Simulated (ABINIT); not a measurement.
Two runs on Rb2Te (Fm-3m).

```xyz
3
Lattice="0.0000 4.2811 4.2811 4.2811 0.0000 4.2811 4.2811 4.2811 0.0000" Properties=species:S:1:pos:R:3 pbc="T T T"
Rb    2.1406    2.1406    2.1406
Rb    6.4217    6.4217    6.4217
Te    0.0000    0.0000    0.0000
```

The cell and positions are those that the Materials Project relaxed with its own functionals (PBE, PBE+U or r2SCAN), kept fixed. Spin-orbit coupling is left out unless a run names it.

The first (ABINIT, G0W0 on LDA, norm-conserving files, 2×2×2 mesh, 111 bands, screening to 87.1 eV, Godby-Needs plasmon pole) moved the gap on the mesh from 1.65 eV to 2.83 eV.

Q: What gap does the second give (ABINIT, QSGW on LDA, norm-conserving files, 2×2×2 mesh, 111 bands, screening to 87.1 eV, Godby-Needs plasmon pole, carried to self-consistency)?

3.44 eV, that is +0.61 eV from the first. Updating levels and orbitals weakens the screening, and without vertex terms the gap overshoots.

The 2×2×2 mesh is coarse for this cell, which bears on the long-range parts of exchange and screening.

In the updated screening the q = 0 part is built from Kohn-Sham bands under a rigid shift, the other q from the quasiparticle levels.

Measured cost of this study's runs, whether or not they are used above (ABINIT, LDA, Rb2Te, 3 atoms, cutoff 39 Ha), all on 8 MPI ranks of Arm Neoverse V2, shared host:

| run | k-mesh | bands | screening cutoff | frequencies | runs | wall time |
| --- | --- | --- | --- | --- | --- | --- |
| SCF | 4×4×4 | – | – | – | 1 | 21 s |
| states at fixed density | 2×2×2 | 121 | – | – | 1 | 47 s |
| screening | 2×2×2 | 111 | 3.2 Ha | plasmon pole | 1 | 9.7 s |
| G0W0 self-energy | 2×2×2 | 111 | 3.2 Ha | plasmon pole | 1 | 5.8 s |
| QSGW self-energy, one cycle | 2×2×2 | 111 | 3.2 Ha | plasmon pole | 5 | 20 s each |
| screening, one cycle | 2×2×2 | 111 | 3.2 Ha | plasmon pole | 8 | 5.3 to 7.4 s each |

Each time is that of one step. Some steps read the files of earlier runs, which need not all be listed here.

[Paths, hosts, dates, memory and timing lines, banners, echoed tables and standing remarks are left out of the program output.]

[Logs are printed without paths, hosts, clocks, repeated set-up lines and the standing remarks that a program may print on its own settings, such as how far it seeks lower states.]

[Runs of the session that timed out or met a known fault of the program may be left out.]

[Hosts, paths, dates, database ids (printed as entryN), source tags and the programs' standing remarks are cut or masked in the printed files.]

[G0W0 gaps are taken among the corrected bands and points alone; a level outside them can change the order at an edge.]

[Where the unnamed code stands beside ABINIT at settings called matched, ABINIT's density can come from a denser mesh and the files from another edition; pairs whose starting gaps differed by over 0.03 eV were left out, so agreement reads better than it is.]
